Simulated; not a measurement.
# Charge state −1 of Cl_i (6-fold void) in YWClO4 (C2/m)

One charge state (−1) of a self-interstitial in YWClO4 (C2/m), run in a cell of 56 host atoms with 1 Cl put in.

Program: an electronic-structure code. Level of theory: plane-wave PAW DFT, PBEsol and r2SCAN; relaxation and single points of a defect supercell at fixed charge in a uniform background. Results are calculated unless marked as measured.

## (1) The starting structure

The cell holds 57 atoms: 8 Y, 8 W, 9 Cl and 32 O. Its edges and angles: a = 9.953 Å, b = 10.405 Å, c = 12.530 Å, α = 50.4°, β = 75.5°, γ = 75.9°. It derives from YWClO4 (space group C2/m). Nearest the centre at fractional (0.383, 0.613, 0.876): Cl57 at 0.00 Å, O56 at 2.58 Å, Cl18 at 2.59 Å, Cl22 at 2.59 Å, O29 at 2.65 Å, O28 at 2.68 Å, O49 at 2.75 Å, W16 at 2.94 Å. The cell carries charge −1.

As a file:

```xyz
57
Lattice="-2.0590 7.2495 6.5019 8.1611 0.0000 6.4543 10.2201 7.2495 -0.0476" Properties=species:S:1:pos:R:3 pbc="T T T"
Y     7.1541    3.6247    2.4806
Y    12.2642    7.2495    2.4568
Y    10.2052    7.2495    8.9587
Y    15.3152   10.8742    8.9349
Y     1.0070    3.6247    3.9737
Y     6.1170    7.2495    3.9499
Y     4.0580    7.2495   10.4518
Y     9.1681   10.8742   10.4280
W     4.9354    3.6247    4.9435
W    10.0455    7.2495    4.9197
W     7.9865    7.2495   11.4216
W    13.0965   10.8742   11.3978
W     3.2257    3.6247    1.5107
W     8.3357    7.2495    1.4869
W     6.2767    7.2495    7.9888
W    11.3868   10.8742    7.9650
Cl    7.7050    3.6247    8.1773
Cl   12.8150    7.2495    8.1535
Cl    2.5949    7.2495    8.2011
Cl    7.7050   10.8742    8.1773
Cl    8.6172    3.6247    4.7313
Cl   13.7273    7.2495    4.7075
Cl    3.5072    7.2495    4.7551
Cl    8.6172   10.8742    4.7313
O     4.9336    3.6247    1.9818
O    10.0436    7.2495    1.9580
O     7.9847    7.2495    8.4599
O    13.0947   10.8742    8.4361
O     3.2275    3.6247    4.4725
O     8.3375    7.2495    4.4487
O     6.2785    7.2495   10.9506
O    11.3886   10.8742   10.9268
O     2.3377    2.2357    2.2216
O     7.4478    5.8605    2.1978
O     5.3888    5.8605    8.6997
O    10.4988    9.4852    8.6759
O     5.8234    5.0138    4.2326
O    10.9334    8.6385    4.2088
O     8.8744    8.6385   10.7107
O    13.9845   12.2633   10.6869
O     5.8234    2.2357    4.2326
O    10.9334    5.8605    4.2088
O     0.7133    5.8605    4.2564
O     5.8234    9.4852    4.2326
O    10.4988    5.0138    8.6759
O    15.6089    8.6385    8.6521
O     5.3888    8.6385    8.6997
O    10.4988   12.2633    8.6759
O     5.0524    3.6247    6.6967
O    10.1625    7.2495    6.6729
O    -0.0576    7.2495    6.7205
O     5.0524   10.8742    6.6967
O    11.2698    3.6247    6.2119
O    16.3798    7.2495    6.1881
O     6.1597    7.2495    6.2357
O    11.2698   10.8742    6.2119
Cl   13.1647    9.1285    6.4048
```

Screening for the image-charge correction: ε∞ = principal values (3.38, 3.65, 3.81), ε0 = principal values (8.78, 8.84, 9.64), computed on the host (DFPT, PBEsol).

The cell's shortest repeat is 10.0 Å.

## (2) Relaxation, PBEsol

Each atom starts 0.05 Å or so off its site in a random direction. Forces are taken at one point at (¼, ¼, ¼). The cell holds 1 electron more than the neutral one, with a uniform background that keeps it neutral on the whole.

File qm1.relax/input.yaml:

```yaml
crystal:
  lattice:
    - [-2.05898538, 7.24948739, 6.50188283]
    - [8.16109766, 0.0, 6.45428164]
    - [10.22008304, 7.24948739, -0.04760119]
  atoms:
    - { symbol: "Y", position: [0.05459901, 0.33261389, 0.44540099] }
    - { symbol: "Y", position: [0.05459901, 0.33261389, 0.94540099] }
    - { symbol: "Y", position: [0.55459901, 0.83261389, 0.44540099] }
    - { symbol: "Y", position: [0.55459901, 0.83261389, 0.94540099] }
    - { symbol: "Y", position: [0.44540099, 0.16738611, 0.05459901] }
    - { symbol: "Y", position: [0.44540099, 0.16738611, 0.55459901] }
    - { symbol: "Y", position: [0.94540099, 0.66738611, 0.05459901] }
    - { symbol: "Y", position: [0.94540099, 0.66738611, 0.55459901] }
    - { symbol: W, position: [0.31397809, 0.45100973, 0.18602191] }
    - { symbol: W, position: [0.31397809, 0.45100973, 0.68602191] }
    - { symbol: W, position: [0.81397809, 0.95100973, 0.18602191] }
    - { symbol: W, position: [0.81397809, 0.95100973, 0.68602191] }
    - { symbol: W, position: [0.18602191, 0.04899027, 0.31397809] }
    - { symbol: W, position: [0.18602191, 0.04899027, 0.81397809] }
    - { symbol: W, position: [0.68602191, 0.54899027, 0.31397809] }
    - { symbol: W, position: [0.68602191, 0.54899027, 0.81397809] }
    - { symbol: Cl, position: [0.37814622, 0.88691767, 0.12185378] }
    - { symbol: Cl, position: [0.37814622, 0.88691767, 0.62185378] }
    - { symbol: Cl, position: [0.87814622, 0.38691767, 0.12185378] }
    - { symbol: Cl, position: [0.87814622, 0.38691767, 0.62185378] }
    - { symbol: Cl, position: [0.12185378, 0.61308233, 0.37814622] }
    - { symbol: Cl, position: [0.12185378, 0.61308233, 0.87814622] }
    - { symbol: Cl, position: [0.62185378, 0.11308233, 0.37814622] }
    - { symbol: Cl, position: [0.62185378, 0.11308233, 0.87814622] }
    - { symbol: O, position: [0.13192193, 0.17686858, 0.36807807] }
    - { symbol: O, position: [0.13192193, 0.17686858, 0.86807807] }
    - { symbol: O, position: [0.63192193, 0.67686858, 0.36807807] }
    - { symbol: O, position: [0.63192193, 0.67686858, 0.86807807] }
    - { symbol: O, position: [0.36807807, 0.32313142, 0.13192193] }
    - { symbol: O, position: [0.36807807, 0.32313142, 0.63192193] }
    - { symbol: O, position: [0.86807807, 0.82313142, 0.13192193] }
    - { symbol: O, position: [0.86807807, 0.82313142, 0.63192193] }
    - { symbol: O, position: [0.17712709, 0.16674738, 0.13126949] }
    - { symbol: O, position: [0.17712709, 0.16674738, 0.63126949] }
    - { symbol: O, position: [0.67712709, 0.66674738, 0.13126949] }
    - { symbol: O, position: [0.67712709, 0.66674738, 0.63126949] }
    - { symbol: O, position: [0.32287291, 0.33325262, 0.36873051] }
    - { symbol: O, position: [0.32287291, 0.33325262, 0.86873051] }
    - { symbol: O, position: [0.82287291, 0.83325262, 0.36873051] }
    - { symbol: O, position: [0.82287291, 0.83325262, 0.86873051] }
    - { symbol: O, position: [0.13126949, 0.52485604, 0.17712709] }
    - { symbol: O, position: [0.13126949, 0.52485604, 0.67712709] }
    - { symbol: O, position: [0.63126949, 0.02485604, 0.17712709] }
    - { symbol: O, position: [0.63126949, 0.02485604, 0.67712709] }
    - { symbol: O, position: [0.36873051, 0.97514396, 0.32287291] }
    - { symbol: O, position: [0.36873051, 0.97514396, 0.82287291] }
    - { symbol: O, position: [0.86873051, 0.47514396, 0.32287291] }
    - { symbol: O, position: [0.86873051, 0.47514396, 0.82287291] }
    - { symbol: O, position: [0.41610313, 0.61900299, 0.08389687] }
    - { symbol: O, position: [0.41610313, 0.61900299, 0.58389687] }
    - { symbol: O, position: [0.91610313, 0.11900299, 0.08389687] }
    - { symbol: O, position: [0.91610313, 0.11900299, 0.58389687] }
    - { symbol: O, position: [0.08389687, 0.88099701, 0.41610313] }
    - { symbol: O, position: [0.08389687, 0.88099701, 0.91610313] }
    - { symbol: O, position: [0.58389687, 0.38099701, 0.41610313] }
    - { symbol: O, position: [0.58389687, 0.38099701, 0.91610313] }
  supercell: [1, 1, 1]
  defects:
    - { interstitial: { symbol: Cl, position: [0.383192, 0.61277, 0.876004] } }
total_charge: -1
basis:
  ecutwfc: 420
  xc_grid: 2
hamiltonian:
  xc: pbesol
  pseudopotentials: { kind: paw, paw: { folder: soft_1 }, xc_functional: pbe }
kpoints:
  mp_grid: { grid: [1, 1, 1], shift: [0.25, 0.25, 0.25] }
scf:
  occupations: { method: fixed }
  max_iter: 80
output:
  forces: true
  charged_corrections:
    epsilon: [[3.76, 0.0, 0.07], [0.0, 3.38, 0.0], [0.07, 0.0, 3.7]]
    static_epsilon: [[9.63, 0.0, -0.08], [0.0, 8.78, 0.0], [-0.08, 0.0, 8.85]]
relax:
  f_tol: 0.02
  max_steps: 80
  random_displacement: { amplitude: 0.05, seed: 665 }
checkpoint:
  write: "../qm1.relax.run"
  compress: false
  write_wavefunctions: true
  write_every: 100000
```

Run with:

```sh
$ dft run input.yaml --threads 4 --pin off --max-ram 7536MiB --backend cpu --events-out ev --progress --plain --runs-dir out
```

Numbers of over 12 decimals in the logs are rounded to 6 here.

Output:

```text
[... repeated set-up lines and file paths are left out, and long positions are rounded to six places ...]
Engine: dft, aarch64-unknown-linux-gnu
Pseudopotentials: kind: paw
Pseudopotential: Y, paw, valence charge 11, recommended cutoff 420 eV (normal), soft_1/Y.paw
Pseudopotential: W, paw, valence charge 14, recommended cutoff 420 eV (normal), soft_1/W.paw
Pseudopotential: Cl, paw, valence charge 7, recommended cutoff 420 eV (normal), soft_1/Cl.paw
Pseudopotential: O, paw, valence charge 6, recommended cutoff 420 eV (normal), soft_1/O.paw
Functional definition: PBEsol
  exchange = pbesol_x
  correlation = pbesol_c
Crystal: 57 atoms, lattice volume = 962.033 Å³
Basis set: ecut = 420 eV, 18833 PW (Γ), exchange–correlation on 144×144×180 points (8 copies of the dense FFT grid, shifted against one another)
Bands: 285, of which v1, the nominal top of the filled ones, is band 228 counted from 1 (227 counted from 0)
Symmetry: 1 space group operations
k-points: 1
Non-local potential: Y, projectors of the file, l = 0: 3, l = 1: 2, l = 2: 2, l = 3: 1
Non-local potential: W, projectors of the file, l = 0: 3, l = 1: 2, l = 2: 2, l = 3: 1
Non-local potential: Cl, projectors of the file, l = 0: 2, l = 1: 2, l = 2: 1
Non-local potential: O, projectors of the file, l = 0: 2, l = 1: 2, l = 2: 1
PAW form: soft (Blöchl's): semilocal exchange-correlation on the pseudo side does not see the compensation charge
PAW frozen core: Y, regenerated for the run's functional, and the local potential with it (the file was generated under x = pbe(κ = 0.804, μ = 0.219515), c = pbe(β = 0.066725))
PAW frozen core: W, regenerated for the run's functional, and the local potential with it (the file was generated under x = pbe(κ = 0.804, μ = 0.219515), c = pbe(β = 0.066725))
PAW frozen core: Cl, regenerated for the run's functional, and the local potential with it (the file was generated under x = pbe(κ = 0.804, μ = 0.219515), c = pbe(β = 0.066725))
PAW frozen core: O, regenerated for the run's functional, and the local potential with it (the file was generated under x = pbe(κ = 0.804, μ = 0.219515), c = pbe(β = 0.066725))
PAW one-centre angular grid: Y, 590 points (default); XC on 64 Gauss nodes
PAW one-centre angular grid: W, 590 points (default); XC on 64 Gauss nodes
PAW one-centre angular grid: Cl, 110 points (default); XC on 64 Gauss nodes
PAW one-centre angular grid: O, 110 points (default); XC on 64 Gauss nodes
Initial density: superposition of atomic densities (chi_scale 0.1, normalization cell, long waves kept (reshape's long-wave potential 0.10 eV rms))
Initial wavefunctions: pseudopotential atomic-orbital guess
Functional: x = pbesol(κ = 0.804, μ = 0.123457), c = pbesol(β = 0.046)
SCF iter   1: F=—  HF=-139997.910906 eV  |F-HF|=—  |Δ(HF+E_count)|=         —  Δρ=7.81e-2  dr2=1.20e2  ethr=3.10e-3  ⟨swp⟩=5.0  Hψ=803  notcnv=0  defer=54
preconditioner: auto → Resta (q_TF=auto, 2.409 Å⁻¹)  ε∞=4.7  [insulator: Δε(μ)=0.695 eV  Ē_g=11.214 eV  n_scr=224 (ndim 8)  ℏωp=21.7 eV  f_vac=0.052  ε∞_Penn≈4.7]
SCF iter   2: F=—  HF=-139973.826691 eV  |F-HF|=—  |Δ(HF+E_count)|=    2.41e1  Δρ=3.93e-2  dr2=1.41e1  ethr=3.10e-3  ⟨swp⟩=3.0  Hψ=514  notcnv=0  defer=54
SCF iter   3: F=—  HF=-139970.945247 eV  |F-HF|=—  |Δ(HF+E_count)|=    2.88e0  Δρ=1.67e-2  dr2=4.50e0  ethr=3.08e-3  ⟨swp⟩=2.0  Hψ=433  notcnv=0  defer=51
SCF iter   4: F=—  HF=-139970.061431 eV  |F-HF|=—  |Δ(HF+E_count)|=   8.84e-1  Δρ=6.37e-3  dr2=5.35e-1  ethr=9.86e-4  ⟨swp⟩=3.0  Hψ=362  notcnv=0  defer=55
SCF iter   5: F=—  HF=-139970.065802 eV  |F-HF|=—  |Δ(HF+E_count)|=   4.37e-3  Δρ=4.39e-3  dr2=2.00e-1  ethr=1.17e-4  ⟨swp⟩=2.0  Hψ=453  notcnv=0  defer=55
SCF iter   6: F=—  HF=-139970.060091 eV  |F-HF|=—  |Δ(HF+E_count)|=   5.71e-3  Δρ=1.45e-3  dr2=2.50e-2  ethr=4.38e-5  ⟨swp⟩=2.0  Hψ=377  notcnv=0  defer=55
SCF iter   7: F=—  HF=-139970.078203 eV  |F-HF|=—  |Δ(HF+E_count)|=   1.81e-2  Δρ=7.05e-4  dr2=6.35e-3  ethr=5.48e-6  ⟨swp⟩=2.0  Hψ=377  notcnv=0  defer=55
SCF iter   8: F=—  HF=-139970.083743 eV  |F-HF|=—  |Δ(HF+E_count)|=   5.54e-3  Δρ=3.42e-4  dr2=1.33e-3  ethr=1.39e-6  ⟨swp⟩=2.0  Hψ=427  notcnv=0  defer=55
SCF iter   9: F=—  HF=-139970.084626 eV  |F-HF|=—  |Δ(HF+E_count)|=   8.83e-4  Δρ=1.96e-4  dr2=3.97e-4  ethr=2.92e-7  ⟨swp⟩=2.0  Hψ=398  notcnv=0  defer=55
SCF iter  10: F=—  HF=-139970.084954 eV  |F-HF|=—  |Δ(HF+E_count)|=   3.29e-4  Δρ=5.39e-5  dr2=4.44e-5  ethr=8.70e-8  ⟨swp⟩=2.0  Hψ=375  notcnv=0  defer=55
SCF iter  11: F=—  HF=-139970.085067 eV  |F-HF|=—  |Δ(HF+E_count)|=   1.13e-4  Δρ=4.40e-5  dr2=2.01e-5  ethr=2.19e-9  ⟨swp⟩=5.0  Hψ=886  notcnv=0
SCF iter  12: F=-139970.085076 eV  HF=-139970.085076 eV  |F-HF|=1.09e-7  |Δ(HF+E_count)|=   8.74e-6  Δρ=2.09e-5  dr2=4.36e-6  ethr=2.19e-9  ⟨swp⟩=4.0  Hψ=849  notcnv=0
SCF 1 converged in 12 iterations: F = -139970.085076 eV  dr2 = 4.36e-6
  greatest PAW one-centre occupation: 1.000 electrons in one spin orbital (limit 2), on the W atom at site 11 (counted from 0), in its partial waves of l = 0
relax step   1: F+E_penalty+E_count = -139970.08507607 eV  Δ(F+E_penalty+E_count) = +0.000e0 eV  max|allowed force component| = 5.034e0 eV/Å  Δτ_max = 0.0000 Å  (12 SCF iters, dr2 threshold 1.00e-5 eV, accepted)
[... the SCF cycles and remarks between the steps are left out from here to the last step ...]
relax step   2: F+E_penalty+E_count = -139972.95198807 eV  Δ(F+E_penalty+E_count) = -2.867e0 eV  max|allowed force component| = 1.106e0 eV/Å  Δτ_max = 0.1949 Å  (7 SCF iters, dr2 threshold 1.00e-4 eV, accepted)
relax step   3: F+E_penalty+E_count = -139973.67172287 eV  Δ(F+E_penalty+E_count) = -7.197e-1 eV  max|allowed force component| = 6.021e-1 eV/Å  Δτ_max = 0.2000 Å  (7 SCF iters, dr2 threshold 7.65e-5 eV, accepted)
relax step   4: F+E_penalty+E_count = -139973.94449005 eV  Δ(F+E_penalty+E_count) = -2.728e-1 eV  max|allowed force component| = 4.578e-1 eV/Å  Δτ_max = 0.2000 Å  (7 SCF iters, dr2 threshold 2.27e-5 eV, accepted)
relax step   5: F+E_penalty+E_count = -139974.04521073 eV  Δ(F+E_penalty+E_count) = -1.007e-1 eV  max|allowed force component| = 2.530e-1 eV/Å  Δτ_max = 0.2000 Å  (6 SCF iters, dr2 threshold 6.21e-5 eV, accepted)
relax step   6: F+E_penalty+E_count = -139974.06134803 eV  Δ(F+E_penalty+E_count) = -1.614e-2 eV  max|allowed force component| = 2.197e-1 eV/Å  Δτ_max = 0.0906 Å  (7 SCF iters, dr2 threshold 1.96e-5 eV, accepted)
relax step   7: F+E_penalty+E_count = -139974.07157098 eV  Δ(F+E_penalty+E_count) = -1.022e-2 eV  max|allowed force component| = 2.277e-1 eV/Å  Δτ_max = 0.0910 Å  (6 SCF iters, dr2 threshold 1.47e-5 eV, accepted)
relax step   8: F+E_penalty+E_count = -139974.08580038 eV  Δ(F+E_penalty+E_count) = -1.423e-2 eV  max|allowed force component| = 1.177e-1 eV/Å  Δτ_max = 0.1410 Å  (6 SCF iters, dr2 threshold 3.91e-5 eV, accepted)
relax step   9: F+E_penalty+E_count = -139974.08946011 eV  Δ(F+E_penalty+E_count) = -3.660e-3 eV  max|allowed force component| = 6.179e-2 eV/Å  Δτ_max = 0.0268 Å  (7 SCF iters, dr2 threshold 3.70e-6 eV, accepted)
relax step  10: F+E_penalty+E_count = -139974.09088401 eV  Δ(F+E_penalty+E_count) = -1.424e-3 eV  max|allowed force component| = 2.799e-2 eV/Å  Δτ_max = 0.0486 Å  (6 SCF iters, dr2 threshold 1.02e-6 eV, accepted)
relax step  11: F+E_penalty+E_count = -139974.09148020 eV  Δ(F+E_penalty+E_count) = -5.962e-4 eV  max|allowed force component| = 1.714e-2 eV/Å  Δτ_max = 0.0237 Å  (7 SCF iters, accepted)
relax step  12: F+E_penalty+E_count = -139974.09182010 eV  Δ(F+E_penalty+E_count) = -3.399e-4 eV  max|allowed force component| = 1.492e-2 eV/Å  Δτ_max = 0.0385 Å  (8 SCF iters, accepted)
relax step  13: F+E_penalty+E_count = -139974.09202309 eV  Δ(F+E_penalty+E_count) = -2.030e-4 eV  max|allowed force component| = 1.134e-2 eV/Å  Δτ_max = 0.0223 Å  (7 SCF iters, accepted)
SCF iter   1: F=—  HF=-139974.092731 eV  |F-HF|=—  |Δ(HF+E_count)|=         —  Δρ=9.43e-4  dr2=7.16e-3  ethr=1.50e-5  ⟨swp⟩=5.0  Hψ=584  notcnv=0  defer=55
SCF iter   2: F=—  HF=-139974.091698 eV  |F-HF|=—  |Δ(HF+E_count)|=   1.03e-3  Δρ=5.43e-4  dr2=1.76e-3  ethr=1.57e-6  ⟨swp⟩=2.0  Hψ=480  notcnv=0  defer=55
SCF iter   3: F=—  HF=-139974.091476 eV  |F-HF|=—  |Δ(HF+E_count)|=   2.22e-4  Δρ=2.71e-4  dr2=6.44e-4  ethr=3.87e-7  ⟨swp⟩=2.0  Hψ=420  notcnv=0  defer=53
SCF iter   4: F=—  HF=-139974.091396 eV  |F-HF|=—  |Δ(HF+E_count)|=   7.99e-5  Δρ=4.91e-5  dr2=2.22e-5  ethr=1.41e-7  ⟨swp⟩=2.0  Hψ=420  notcnv=0  defer=51
SCF iter   5: F=—  HF=-139974.092434 eV  |F-HF|=—  |Δ(HF+E_count)|=   1.04e-3  Δρ=4.35e-5  dr2=1.81e-5  ethr=4.86e-9  ⟨swp⟩=2.0  Hψ=425  notcnv=0  defer=51
SCF iter   6: F=—  HF=-139974.092432 eV  |F-HF|=—  |Δ(HF+E_count)|=   2.10e-6  Δρ=1.01e-5  dr2=9.02e-7  ethr=3.98e-9  ⟨swp⟩=2.0  Hψ=397  notcnv=0  defer=51
SCF iter   7: F=—  HF=-139974.092433 eV  |F-HF|=—  |Δ(HF+E_count)|=   5.79e-7  Δρ=3.15e-6  dr2=1.29e-7  ethr=1.98e-10  ⟨swp⟩=2.0  Hψ=367  notcnv=0  defer=51
SCF iter   8: F=-139974.092433 eV  HF=-139974.092433 eV  |F-HF|=3.26e-8  |Δ(HF+E_count)|=   9.18e-8  Δρ=2.60e-6  dr2=6.52e-8  ethr=2.19e-11  ⟨swp⟩=4.0  Hψ=836  notcnv=0
SCF 14 converged in 8 iterations: F = -139974.092433 eV  dr2 = 6.52e-8
relax step  14: F+E_penalty+E_count = -139974.09243272 eV  Δ(F+E_penalty+E_count) = -4.096e-4 eV  max|allowed force component| = 1.568e-2 eV/Å  Δτ_max = 0.0394 Å  (8 SCF iters, accepted)
NSCF: frozen V_eff on 1 k-points
the band table was solved once a step of the walk had ended and its energy, with any forces and stress, was formed, with the checks that follow a solve (1287 applications of the Hamiltonian). They found nothing against the state; [...]
SCF converged after 8 iterations
Free energy (F): -139974.092433 eV
Harris-Foulkes:  -139974.092433 eV  (|F-HF|=3.26e-8)
Internal energy: -139974.092433 eV  (E = F + TS)
E sigma→0 (E₀):  -139974.092433 eV
Fermi energy:    5.982741 eV
--- Per-component energies (eV) ---
  E_band       = -4213.227081
  E_kinetic    = 12618.368771
  E_local      = -34674.354250  (includes V_loc(G=0)·N_el)
  E_nonlocal   = 2012.946432
  E_hartree    = 13142.642263
  E_xc         = -6752.985603
  E_vxc        = -7416.379256  (∫ρ·V_xc dr)
  E_paw        = -100513.085229  (= ΣΔE_a)
  E_vpaw       = -3039.119067  (= ΣTr[D̂ρ^β])
  E_aug_tail   = 0.027322  (compensation charges beyond the density's cutoff)
  E_ewald      = -25812.452291
  E_core_change = 4.800152  (= ΣΔE_core)
  E_smearing   = -0.000000  (= −TS)
  E_closure    = 0.000000  (closes the sum)
  E_deformation_potential = -13.771290  (in the stress; not in F)
  Σ components = -139974.092433   (vs F -139974.092433, Δ=0.00e0)
--- Forces (eV/Å), atoms counted from 1 ---
  atom   1  Y      0.00035718    -0.00347525    -0.00797850
  atom   2  Y      0.00602973     0.00242326    -0.00120535
  [... 6 atoms left out ...]
  atom   9  W      0.01253735    -0.00887711    -0.01079156
  [... 6 atoms left out ...]
  atom  16  W     -0.00158511    -0.00675607     0.01233464
  [... 1 atom left out ...]
  atom  18  Cl    -0.00052386     0.00290565    -0.00175748
  [... 3 atoms left out ...]
  atom  22  Cl     0.00105595     0.00416008    -0.00225593
  [... 5 atoms left out ...]
  atom  28  O     -0.00285958     0.00073910    -0.00212176
  atom  29  O     -0.00576731     0.00251117    -0.00287817
  [... 8 atoms left out ...]
  atom  38  O      0.00021900     0.00038652    -0.00286357
  [... 10 atoms left out ...]
  atom  49  O      0.00623936     0.00104033     0.00924337
  [... 6 atoms left out ...]
  atom  56  O      0.00403457     0.00160600    -0.01135361
  atom  57  Cl    -0.00210312    -0.00765013     0.00912560
  max |Σ_I F_I| component: 4.88e-5 eV/Å
--- Charged-cell corrections in eV (Makov–Payne, q = -1.000 e, ε = [[9.630, 0.000, -0.080], [0.000, 8.780, 0.000], [-0.080, 0.000, 8.850]]) ---
  F (periodic)     = -139974.092433  (uncorrected; the corrections below are reported, never added to it)
  E_corr1          = +0.229923  (monopole, q²α_M/2ε̄L, of the cell on which ε is isotropic)
  F Makov-Payne    = -139973.862509  (F + E_corr1; no measured alignment; for a localised charge, not one spread in a band: unchecked)
  no potential alignment in this run, which stands beside a crystal: run the host's input off dft write-host-input, and read the two finished runs by dft place-levels (neither reads a slab, a wire or a sheet, whose cell leaves a vacuum)
--- Band table (eV) ---
  k-point 0: bands = ["-68.9554", "-68.9116", "-68.8784", "-68.8644", [... 277 left out ...] "12.0092", "12.0713", "12.0991", "12.1407"]
--- Relaxed structure (14 steps of the walk, 14 accepted, 0 SCFs on fresh bases) ---
  F+E_penalty+E_count = -139974.09243272 eV   max|allowed force component| = 1.568e-2 eV/Å
  atoms:
    - { symbol: Y, position: [0.064127, 0.334144, 0.435996] }
    - { symbol: Y, position: [0.054002, 0.332973, 0.945191] }
    [... 6 atoms left out ...]
    - { symbol: W, position: [0.328120, 0.454421, 0.175337] }
    [... 6 atoms left out ...]
    - { symbol: W, position: [0.687759, 0.543234, 0.818338] }
    [... 1 atom left out ...]
    - { symbol: Cl, position: [0.366101, 0.913136, 0.595801] }
    [... 3 atoms left out ...]
    - { symbol: Cl, position: [0.075613, 0.641127, 0.845804] }
    [... 5 atoms left out ...]
    - { symbol: O, position: [0.652356, 0.665812, 0.876996] }
    - { symbol: O, position: [0.385884, 0.285015, 0.165706] }
    [... 8 atoms left out ...]
    - { symbol: O, position: [0.318730, 0.337961, 0.869570] }
    [... 10 atoms left out ...]
    - { symbol: O, position: [0.452645, 0.584358, 0.129876] }
    [... 6 atoms left out ...]
    - { symbol: O, position: [0.593223, 0.367989, 0.926023] }
    - { symbol: Cl, position: [0.348856, 0.629247, 0.919472] }
```

Wall time 3.1 min (4 threads of Arm Neoverse V1, shared host); peak memory 1.9 GiB; 12 min of CPU time.

[end of part 1 of 2]

[Logs are printed without paths, hosts, clocks, repeated set-up lines and the standing remarks that a program may print on its own settings, such as how far it seeks lower states.]

[Hosts, paths, dates, database ids (printed as entryN), source tags and the programs' standing remarks are cut or masked in the printed files.]

[A defect's name tells the site on which it was built; relaxed atoms can leave that site.]

[For some hosts the program warned that the k-mesh of the response run may be too coarse for force constants and the static dielectric constant; such warnings are not shown here.]
